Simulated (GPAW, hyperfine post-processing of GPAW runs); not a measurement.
# Reading the 7Li spectrum of LiMnF4

Calculated values: DFT, revPBE+U, plane-wave PAW, GPAW setups, collinear spin, scalar-relativistic (GPAW), contact and point-dipole shifts scaled to 298 K with Θ = 0 K (a pure Curie law); spin-only moments, above the ordering temperature.

```
Mn F Li
1.0
     5.77051   -2.66461    0.00000
     5.77051    2.66461    0.00000
    -1.20855    0.00000    5.14102
Mn F Li
2 8 2
Direct
  0.00000 0.50000 0.50000
  0.50000 0.00000 0.00000
  0.03325 0.77493 0.50514
  0.39059 0.21967 0.32284
  0.77493 0.03325 0.00514
  0.21967 0.39059 0.82284
  0.78033 0.60941 0.17716
  0.22507 0.96675 0.99486
  0.60941 0.78033 0.67716
  0.96675 0.22507 0.49486
  0.90273 0.09727 0.75000
  0.09727 0.90273 0.25000
```

7Li MAS at 7.05 T (116.7 MHz), 62.5 kHz, 298 K; contact and dipolar shift alone, no orbital or quadrupolar part; lines under 1.5 % of the strongest are left out. Lines of the NMR spectrum (strongest = 100):

```tsv
position (ppm)	intensity
-891.7	11
-355.9	84
179.8	100
715.5	35
1251.2	27
1786.9	5.1
```

Q: Find the isotropic shifts among the lines and assign them to the Li sites.

Sidebands are spaced by 536 ppm (the spinning rate over the resonance of 116.7 MHz). An isotropic line need not be the tallest: it is the area-weighted centre of its own family of sidebands, and the one that stays put when the rate is changed. Isotropic shifts: 180 ppm for atom 11 and the 1 atom equivalent to it (4 Mn through links of 128 to 135° (4)), reduced anisotropy 1394 ppm.

Measured cost: 94 s on 4 MPI ranks of Intel Xeon 6975P-C (Granite Rapids), shared host (GPAW, SCF, revPBE+U, spin-polarised, LiMnF4, 12 atoms, k-mesh 4×4×4, cutoff 500 eV).

[Logs are printed without paths, hosts, clocks, repeated set-up lines and the standing remarks that a program may print on its own settings, such as how far it seeks lower states.]

[Hosts, paths, dates, database ids (printed as entryN), source tags and the programs' standing remarks are cut or masked in the printed files.]
